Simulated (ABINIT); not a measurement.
# How the form of the self-energy moves the gap of NaCoO2 (R-3m), part 2 of 2

Wanted: the gap of NaCoO2 (R-3m) under several approximations, with cost.

ABINIT 10.8.3; PBEsol and many-body steps on it, plane waves. Known limits of the many-body steps: not at the basis limit; no spin polarisation; d states lean on the start; coarse k mesh.

So far. Step 4 (G0W0, Godby-Needs plasmon pole): The gap on the mesh goes from 0.79 eV to 1.72 eV, a correction of +0.94 eV. Step 5 (G0W0, von der Linden-Horsch plasmon pole): Against G0W0 in ABINIT (4×4×4 mesh, 43 bands, screening to 114.3 eV, Godby-Needs plasmon pole), the gap moves by +0.166 eV.

## (6) G0W0, Hybertsen-Louie plasmon pole

Level of this step: G0W0 on PBEsol, plane waves, norm-conserving pseudopotentials (ABINIT).

Input file run.abi:

```
acell 3*1.0 Angstrom
rprim 
  1.440684582185 0.831779631315 5.146655142004
  -1.440684582185 0.831779631315 5.146655142004
  0.000000000000 -1.663559262711 5.146655141991
ntypat 3
znucl 11 27 8
natom 4
typat 1 2 3 3
xred 
  0.000000000000 0.000000000000 0.000000000000
  0.500000000000 0.500000000000 0.500000000000
  0.230592940000 0.230592940000 0.230592940000
  0.769407060000 0.769407060000 0.769407060000
pp_dirpath "pseudos"
pseudos "Na.upf, Co.upf, O.upf"
ecut 42
ngkpt 4 4 4
nshiftk 1
shiftk 0 0 0
kptopt 1
chksymbreak 0
istwfk *1
occopt 1
irdwfk 1
optdriver 4
nband 43
gwcalctyp 0
ecutsigx 42
symsigma 1
nkptgw 2
kptgw 
  0.5000000000 0.2500000000 0.2500000000
  0.0000000000 0.0000000000 0.0000000000
bdgw 
  18 21
  17 21
ecuteps 4.2
irdscr 1
ppmodel 2
indata_prefix "in"
outdata_prefix "out"
tmpdata_prefix "tmp"
```

On the command line:

```bash
$ OMP_NUM_THREADS=1 mpirun -n 4 abinit run.abi > log
```

Numbers of over 12 decimals in the logs are rounded to 6 here.

The log of the run:

```text
.Version 10.8.3 of ABINIT. v10.8.2 released Aug 2026.

 Symmetries : space group R-3 m (#166); Bravais hR (rhombohedral)
[... echo of the input left out ...]
== DATASET  1 ==================================================================
-   mpi_nproc: 4, omp_nthreads: 1 (-1 if OMP is not activated)

--- !DatasetInfo
iteration_state: {dtset: 1, }
dimensions: {natom: 4, nkpt: 13, mband: 43, nsppol: 1, nspinor: 1, nspden: 1, mpw: 3268, }
cutoff_energies: {ecut:  42.0, pawecutdg:  -1.0, }
[...]
Band     E0 <VxcDFT>   SigX SigC(E0)      Z dSigC/dE  Sig(E)    E-E0       E
[...]
20   8.605 -27.282 -21.540  -2.952   0.857  -0.166 -24.890   2.392  10.998
       21   8.605 -27.282 -21.540  -2.952   0.857  -0.166 -24.890   2.392  10.998

== END DATASET(S) ==============================================================
================================================================================

 -outvars: echo values of variables after computation  --------
           etotal      0.0000000000E+00
            nband          43
             nkpt          13
          spgroup         166
 [... the other variables as echoed above ...]

 Calculation completed.
```

The job ended after 5.5 s (4 MPI ranks of AMD EPYC 9R45, shared host; peak memory 1.6 GiB; 21 s of CPU time).

Numbers from this step:

```
G0W0 gap on the points computed              : 3.060 eV
starting gap on the mesh                     : 0.7864 eV
k of the valence top                         : 0.5, 0.25, 0.25
k of the conduction bottom                   : 0.5, 0.25, 0.25
least direct G0W0 gap on the computed points : 3.060 eV
```

Against G0W0 in ABINIT (4×4×4 mesh, 43 bands, screening to 114.3 eV, Godby-Needs plasmon pole), the gap moves by +1.338 eV.

## (7) One-shot Hartree-Fock

This step: one-shot Hartree-Fock on PBEsol, plane waves, norm-conserving pseudopotentials.

Edit run.abi of step 6 so:

```diff
@@ -26,4 +26,4 @@
 optdriver 4
-nband 43
-gwcalctyp 0
+nband 23
+gwcalctyp 5
 ecutsigx 42
@@ -37,5 +37,4 @@
   17 21
-ecuteps 4.2
-irdscr 1
-ppmodel 2
+ixc_sigma 40
+fftgw 31
 indata_prefix "in"
```

The log of the run:

```text
.Version 10.8.3 of ABINIT. v10.8.2 released Aug 2026.

 Symmetries : space group R-3 m (#166); Bravais hR (rhombohedral)
[... echo of the input left out ...]
== DATASET  1 ==================================================================
-   mpi_nproc: 4, omp_nthreads: 1 (-1 if OMP is not activated)

--- !DatasetInfo
iteration_state: {dtset: 1, }
dimensions: {natom: 4, nkpt: 13, mband: 23, nsppol: 1, nspinor: 1, nspden: 1, mpw: 3268, }
cutoff_energies: {ecut:  42.0, pawecutdg:  -1.0, }
[...]
Band     E0 <VxcDFT>   SigX SigC(E0)      Z dSigC/dE  Sig(E)    E-E0       E
[...]
20   8.605 -27.282 -21.540   0.000   1.000   0.000 -21.540   5.742  14.347
       21   8.605 -27.282 -21.540   0.000   1.000   0.000 -21.540   5.742  14.347

== END DATASET(S) ==============================================================
================================================================================

 -outvars: echo values of variables after computation  --------
           etotal      0.0000000000E+00
            nband          23
             nkpt          13
          spgroup         166
 [... the other variables as echoed above ...]

 Calculation completed.
```

Wall time 3.6 s (4 MPI ranks); peak memory 1.5 GiB.

This step gave:

```yaml
quasiparticle_gap_on_the_points_computed: 14.20 eV
starting_gap_on_the_mesh: 0.7864 eV
k_of_the_valence_top: 0.5, 0.25, 0.25
k_of_the_conduction_bottom: 0.5, 0.25, 0.25
least_direct_quasiparticle_gap_on_the_computed_points: 14.20 eV
```

Against G0W0 in ABINIT (4×4×4 mesh, 43 bands, screening to 114.3 eV, Godby-Needs plasmon pole), the gap moves by +12.480 eV.

## (8) Side by side

Times are wall times on 4 MPI ranks of AMD EPYC 9R45, shared host, good to a factor of about two. A run's time includes the screening step that it read.

```csv
run,mesh,bands,screening cutoff (eV),DFT gap (eV),gap on the mesh (eV),direct (eV),ε∞ used,time
"G0W0, Godby-Needs plasmon pole",4×4×4,43,114.3,0.786,1.722,1.722,10.24,32 s
"G0W0, von der Linden-Horsch plasmon pole",4×4×4,43,114.3,0.786,1.888,1.888,10.24,31 s
"G0W0, Hybertsen-Louie plasmon pole",4×4×4,43,114.3,0.786,3.060,3.060,10.24,32 s
one-shot Hartree-Fock,4×4×4,-,-,0.786,14.202,14.202,-,3.6 s
```

## (9) Outcome

* G0W0, Godby-Needs plasmon pole: 1.722 eV
* G0W0, von der Linden-Horsch plasmon pole: 1.888 eV
* G0W0, Hybertsen-Louie plasmon pole: 3.060 eV
* one-shot Hartree-Fock: 14.202 eV
* known limits: not at the basis limit; no spin polarisation; d states lean on the start; coarse k mesh

What this shows: G0W0, von der Linden-Horsch plasmon pole: +0.166 eV against G0W0, Godby-Needs plasmon pole. G0W0, Hybertsen-Louie plasmon pole: +1.338 eV against G0W0, Godby-Needs plasmon pole. One-shot Hartree-Fock: +12.480 eV against G0W0, Godby-Needs plasmon pole. Bare exchange alone opens the gap to 14.20 eV; against G0W0, correlation takes back 12.48 eV. Bands and cutoff are finite, so the gap is not at the basis limit. The miss can reach some tenths of an eV and take either sign; the mesh is an error of its own. In the G0W0 runs levels were corrected at 2 k points alone, so a gap called «on the mesh» is the least over those, and an edge elsewhere would be missed. The 4×4×4 mesh is coarse for this cell, which bears on the long-range parts of exchange and screening. The runs have no spin polarisation. For a closed low-spin shell that is the natural state; where a d or f shell is open it is a constraint, and the gap is then not the crystal's own. With d states at the gap, one-shot GW leans hard on its start.

[Paths, hosts, dates, memory and timing lines, banners, echoed tables and standing remarks are left out of the program output.]

[Logs are printed without paths, hosts, clocks, repeated set-up lines and the standing remarks that a program may print on its own settings, such as how far it seeks lower states.]

[Runs of the session that timed out or met a known fault of the program may be left out.]

[Hosts, paths, dates, database ids (printed as entryN), source tags and the programs' standing remarks are cut or masked in the printed files.]

[G0W0 gaps are taken among the corrected bands and points alone; a level outside them can change the order at an edge.]

[Where the unnamed code stands beside ABINIT at settings called matched, ABINIT's density can come from a denser mesh and the files from another edition; pairs whose starting gaps differed by over 0.03 eV were left out, so agreement reads better than it is.]
